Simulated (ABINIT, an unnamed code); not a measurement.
# Excitons of CaO (Lime): kernels and approximations, part 3 of 3

Aim: follow the lowest exciton of CaO (Lime) as the mesh is refined.

ABINIT 10.8.3 and the unnamed code; PBE and many-body steps on it, plane waves. Known limits of the many-body steps: not at the basis limit; bindings not settled in the k mesh.

So far. Step 9 (Dielectric constant by perturbation theory): The field response gives a mean ε∞ of 3.79, which the model screening below takes as its input. Step 11 (Empty states on the mesh, 8×8×8 mesh, 22 bands): On this mesh the gap is 3.692 eV.

## 13. Empty states on the mesh, 12×12×12 mesh, 22 bands

This step: DFT, PBE, plane waves, norm-conserving pseudopotentials.

run.abi

```
acell 3*1.0 Angstrom
rprim 
  -0.000000000000 2.406500000000 2.406500000000
  2.406500000000 -0.000000000000 2.406500000000
  2.406500000000 2.406500000000 -0.000000000000
ntypat 2
znucl 20 8
natom 2
typat 1 2
xred 
  0.000000000000 0.000000000000 0.000000000000
  0.500000000000 0.500000000000 0.500000000000
pp_dirpath "pseudos"
pseudos "Ca.upf, O.upf"
ecut 36
ngkpt 12 12 12
nshiftk 1
shiftk 0.11 0.21 0.31
kptopt 3
chksymbreak 0
iscf -2
irdden 1
istwfk *1
nband 22
nbdbuf 4
tolwfr 1e-09
nstep 60
prtvol 0
indata_prefix "in"
outdata_prefix "out"
tmpdata_prefix "tmp"
```

The run is started by

```
OMP_NUM_THREADS=1 mpirun -n 8 abinit run.abi > log
```

Numbers of over 12 decimals in the logs are rounded to 6 here.

The log of the run:

```text
.Version 10.8.3 of ABINIT. v10.8.2 released Aug 2026.

 Symmetries : space group Fm -3 m (#225); Bravais cF (face-center cubic)
[... echo of the input left out ...]
== DATASET  1 ==================================================================
-   mpi_nproc: 8, omp_nthreads: 1 (-1 if OMP is not activated)

--- !DatasetInfo
iteration_state: {dtset: 1, }
dimensions: {natom: 2, nkpt: 1728, mband: 22, nsppol: 1, nspinor: 1, nspden: 1, mpw: 1964, }
cutoff_energies: {ecut:  36.0, pawecutdg:  -1.0, }
[...]
-1.19835   -0.49157   -0.49136   -0.49133   -0.38191    0.18525    0.18587    0.18599
   0.36026    0.41463    0.41532    0.41550    0.46997    0.47040    0.73804    1.00631
   1.00665    1.00804    1.17800    1.18973    1.19373    1.21252
 prteigrs : prtvol=0 or 1, do not print more k-points.

== END DATASET(S) ==============================================================
================================================================================

 -outvars: echo values of variables after computation  --------
            nband          22
             nkpt        1728
          spgroup         225
 [... the other variables as echoed above ...]

 Calculation completed.
```

Hardware: 8 MPI ranks of Arm Neoverse N1, shared host.

This step gave:

```
gap                                                           : 3.676 eV
k of the valence top                                          : 0.0092, 0.0175, 0.0258
k of the conduction bottom                                    : 0.0092, -0.4825, -0.4742
least direct gap                                              : 4.049 eV
k points computed                                             : 1728
lowest point of the top converged band, above the valence top : 18.32 eV
```

On this mesh the gap is 3.676 eV.

## 14. Denser, shifted k mesh (12×12×12)

This step: Bethe-Salpeter equation on PBE with a scissors shift, plane waves, norm-conserving pseudopotentials.

run.abi, as its differences from that of step 13:

```diff
@@ -20,10 +20,23 @@
 chksymbreak 0
-iscf -2
+istwfk *1
+occopt 1
+irdwfk 1
+optdriver 99
+bs_calctype 1
+mbpt_sciss 2.173 eV
+bs_loband 7
+nband 10
+bs_exchange_term 1
+bs_coulomb_term 21
+bs_coupling 0
+bs_algorithm 2
+bs_freq_mesh 0 12 0.1 eV
+zcut 0.15 eV
+ecuteps 3
+ecutwfn 18
+inclvkb 2
+mdf_epsinf 3.79
 irdden 1
-istwfk *1
-nband 22
-nbdbuf 4
-tolwfr 1e-09
-nstep 60
-prtvol 0
+bs_haydock_niter 300
+bs_haydock_tol -0.02 0
 indata_prefix "in"
```

The log of the run:

```text
.Version 10.8.3 of ABINIT. v10.8.2 released Aug 2026.

 Symmetries : space group Fm -3 m (#225); Bravais cF (face-center cubic)
[... echo of the input left out ...]
== DATASET  1 ==================================================================
-   mpi_nproc: 8, omp_nthreads: 1 (-1 if OMP is not activated)

--- !DatasetInfo
iteration_state: {dtset: 1, }
dimensions: {natom: 2, nkpt: 1728, mband: 10, nsppol: 1, nspinor: 1, nspden: 1, mpw: 700, }
cutoff_energies: {ecut:  18.0, pawecutdg:  -1.0, }
[...]
0.1000   2.2470   0.0010   1.9270   0.0004   2.1037   0.0007
   0.2000   2.2480   0.0020   1.9274   0.0008   2.1044   0.0013
[...]
0.8000   2.2686   0.0084   1.9353   0.0032   2.1178   0.0055
   0.9000   2.2745   0.0096   1.9376   0.0036   2.1217   0.0062

== END DATASET(S) ==============================================================
================================================================================

 -outvars: echo values of variables after computation  --------
           etotal      0.0000000000E+00
            nband          10
             nkpt        1728
          spgroup         225
 [... the other variables as echoed above ...]

 Calculation completed.
```

This step gave:

```yaml
direct_gap_of_the_transition_levels: 6.221 eV
transitions_in_the_window: 6912
coulomb_term_of_one_mesh_cell: 0.2965 eV
```

## 15. Screening cutoff above the file's

run.abi, as its differences from that of step 14:

```diff
@@ -15,6 +15,6 @@
 ecut 36
-ngkpt 12 12 12
+ngkpt 6 6 6
 nshiftk 1
-shiftk 0.11 0.21 0.31
-kptopt 3
+shiftk 0 0 0
+kptopt 1
 chksymbreak 0
@@ -29,14 +29,11 @@
 bs_exchange_term 1
-bs_coulomb_term 21
+bs_coulomb_term 11
 bs_coupling 0
-bs_algorithm 2
-bs_freq_mesh 0 12 0.1 eV
+bs_algorithm 1
+bs_freq_mesh 0 9 0.05 eV
 zcut 0.15 eV
-ecuteps 3
+ecuteps 26.4
 ecutwfn 18
 inclvkb 2
-mdf_epsinf 3.79
-irdden 1
-bs_haydock_niter 300
-bs_haydock_tol -0.02 0
+irdscr 1
 indata_prefix "in"
```

The log of the run:

```text
.Version 10.8.3 of ABINIT. v10.8.2 released Aug 2026.

 Symmetries : space group Fm -3 m (#225); Bravais cF (face-center cubic)
[... echo of the input left out ...]
== DATASET  1 ==================================================================
-   mpi_nproc: 8, omp_nthreads: 1 (-1 if OMP is not activated)

--- !DatasetInfo
iteration_state: {dtset: 1, }
dimensions: {natom: 2, nkpt: 16, mband: 10, nsppol: 1, nspinor: 1, nspden: 1, mpw: 701, }
cutoff_energies: {ecut:  18.0, pawecutdg:  -1.0, }
electrons: {nelect:   1.60000000E+01, charge:   0.00000000E+00, occopt:   1.00000000E+00, tsmear:   1.00000000E-02, }

 Exciton: Calculation of dielectric properties by solving the Bethe-Salpeter equation
 in frequency domain and reciprocal space on a transitions basis set.
 Based on a program developed by L. Reining, V. Olevano, F. Sottile,
 S. Albrecht, and G. Onida. Incorporated in ABINIT by M. Giantomassi.

.Using double precision arithmetic ; gwpc =  8

[... cell and pseudopotentials left out ...]
--------------------------------------------------------------------------------

 ==== K-mesh for the wavefunctions ====
 Number of points in the irreducible wedge :    16
[... list of points left out ...]
 Together with 48 symmetry operations and time-reversal symmetry
 yields   216 points in the full Brillouin Zone.

 ==== Q-mesh for the screening function ====
 Number of points in the irreducible wedge :    16
[... list of points left out ...]
 Together with 48 symmetry operations and time-reversal symmetry
 yields   216 points in the full Brillouin Zone.

 vcoul_init : cutoff-mode = AUXILIARY_FUNCTION
 q-points for optical limit:   1
     1)      0.000010    0.000020    0.000030
 setmesh: FFT mesh size selected  =    24x   24x   24
[...]
average of density, n =  0.085008
 r_s =    1.4109
 omega_plasma =   28.1245 [eV]

. Writing resonant excitonic Hamiltonian on file out_BSR; file size=   0.01 [Gb].
 Direct diagonalization of the resonant excitonic Hamiltonian, Matrix size= 864
. Using LAPACK sequential version.
 Excitonic eigenvalues in eV up to n=   32
   5.53840   5.53977   5.54017   5.54169   5.57531   5.57645   5.98644   5.98801
   6.00391   6.00734   6.00741   6.00983   6.04668   6.04678   6.04757   6.05356
   6.05420   6.05424   6.23785   6.23805   6.54355   6.54806   6.55163   6.57503
   6.57604   6.57837   6.61240   6.61454   6.61551   6.62343   6.62442   6.62486

 First excitonic eigenvalue=    5.54 [eV]
 Last  excitonic eigenvalue=   11.10 [eV]

 GW  direct gap       6.21  0.00 [eV]
 EXC direct gap       5.54  0.00 [eV]
 EXC binding energy   0.67  0.00 [eV]

 Excitonic eigenvalues up to the GW energy gap [eV]
  1 (  5.54  0.00)
  2 (  5.54  0.00)
  3 (  5.54  0.00)
[...]
17 (  6.05  0.00)
 18 (  6.05  0.00)

 Macroscopic dielectric function:
 omega [eV] <KS_RPA_nlf>  <GW_RPA_nlf>  <BSE>
   0.0000   2.2391   0.0000   1.9195   0.0000   2.0719   0.0000
   0.0500   2.2392   0.0005   1.9195   0.0002   2.0720   0.0003
   0.1000   2.2394   0.0010   1.9196   0.0004   2.0721   0.0006
[...]
0.4000   2.2446   0.0041   1.9216   0.0016   2.0753   0.0025
   0.4500   2.2460   0.0047   1.9222   0.0018   2.0762   0.0029

 Writing KS-RPA macroscopic dielectric function without local fields to file: out_RPA_NLF_MDF
 Writing GW-RPA macroscopic dielectric function without local fields to file: out_GW_NLF_MDF
 Writing EXC Macroscopic dielectric function to file: out_EXC_MDF

== END DATASET(S) ==============================================================
================================================================================

 -outvars: echo values of variables after computation  --------
           etotal      0.0000000000E+00
            nband          10
             nkpt          16
          spgroup         225
 [... the other variables as echoed above ...]

 Calculation completed.
```

The run ended normally, though the input holds a fault or crude settings.

The fault put into this input: screening cutoff above the file's.

## 16. The runs together

| run | mesh | transitions | broadening (eV) | direct gap (eV) | lowest state (eV) | binding (eV) | mesh cell's term (eV) | tallest peak (eV) | height |
| --- | --- | --- | --- | --- | --- | --- | --- | --- | --- |
| excitons | 6×6×6 | 1944 | 0.15 | 6.209 | 5.534 | 0.676 | 0.630 | 7.30 | 6.99 |
| triplet (no exchange term) | 6×6×6 | 1944 | 0.15 | 6.209 | 5.523 | 0.686 | 0.630 | - | - |
| beyond Tamm-Dancoff | 6×6×6 | 864 | 0.15 | 6.209 | 5.540 | 0.669 | 0.630 | 7.30 | 6.10 |
| RPA with local fields (no direct term) | 6×6×6 | 1944 | 0.15 | 6.209 | - | - | - | 9.50 | 4.55 |
| model screening | 6×6×6 | 1944 | 0.15 | 6.209 | - | - | 0.593 | 7.30 | 7.11 |
| denser, shifted k mesh (8×8×8) | 8×8×8 | 6144 | 0.15 | 6.236 | - | - | 0.445 | 6.50 | 5.12 |
| denser, shifted k mesh (12×12×12) | 12×12×12 | 6912 | 0.15 | 6.221 | - | - | 0.297 | 5.80 | 4.28 |

## 17. Outcome

```yaml
excitons: lowest state 5.534 eV (not settled in the k mesh)
triplet_no_exchange_term: lowest state 5.523 eV (not settled in the k mesh)
beyond_tamm_dancoff: lowest state 5.540 eV (not settled in the k mesh)
rpa_with_local_fields_no_direct_term: tallest peak 9.5 eV
model_screening: tallest peak 7.3 eV
denser_shifted_k_mesh_8x8x8: tallest peak 6.5 eV
denser_shifted_k_mesh_12x12x12: tallest peak 5.8 eV
```

**Reading.** On the 6×6×6 mesh the lowest exciton lies at 5.534 eV, 0.676 eV below the direct gap; one cell of the mesh carries a screened Coulomb term of 0.63 eV, so this binding is not shown settled. Triplet (no exchange term), against «excitons (6×6×6)»: the lowest state moves by −0.010 eV (keys changed: bs_exchange_term and bs_freq_mesh). Triplets are dark. Beyond Tamm-Dancoff, against «excitons (6×6×6)»: the lowest state moves by +0.006 eV (keys changed: bs_loband, nband, bs_coupling and bs_freq_mesh). RPA with local fields (no direct term), against «excitons (6×6×6)»: the tallest peak goes from 7.30 eV to 9.50 eV (keys changed: bs_coulomb_term, bs_algorithm, bs_haydock_niter and bs_haydock_tol). Model screening, against «excitons (6×6×6)»: the tallest peak stays (keys changed: bs_coulomb_term, bs_algorithm, irdscr, mdf_epsinf, irdden, bs_haydock_niter and bs_haydock_tol). Denser, shifted k mesh (8×8×8), against «model screening (6×6×6)»: the tallest peak goes from 7.30 eV to 6.50 eV (keys changed: ngkpt, shiftk, kptopt, nband, ecuteps and the band window). Denser, shifted k mesh (12×12×12), against «denser, shifted k mesh (8×8×8)»: the tallest peak goes from 6.50 eV to 5.80 eV (keys changed: ngkpt, bs_loband, nband and the band window). For «beyond Tamm-Dancoff» the program prints the energy to 0.01 eV alone, so further digits and smaller shifts mean nothing. A rigid shift treats all transitions alike. In the G0W0 table the openings from the upper filled bands to the empty bands at the same k run from +1.53 to +3.13 eV (median +2.82), where the shift is +2.17 eV, so peaks stand off by such differences. Lines within a few meV of each other can be one level split by numerical noise, or distinct levels. Screening is static and electronic alone, and only transitions inside the band window count.

[Paths, hosts, dates, memory and timing lines, banners, echoed tables and standing remarks are left out of the program output.]

[Logs are printed without paths, hosts, clocks, repeated set-up lines and the standing remarks that a program may print on its own settings, such as how far it seeks lower states.]

[Runs of the session that timed out or met a known fault of the program may be left out.]

[Hosts, paths, dates, database ids (printed as entryN), source tags and the programs' standing remarks are cut or masked in the printed files.]

[G0W0 gaps are taken among the corrected bands and points alone; a level outside them can change the order at an edge.]

[Where the unnamed code stands beside ABINIT at settings called matched, ABINIT's density can come from a denser mesh and the files from another edition; pairs whose starting gaps differed by over 0.03 eV were left out, so agreement reads better than it is.]
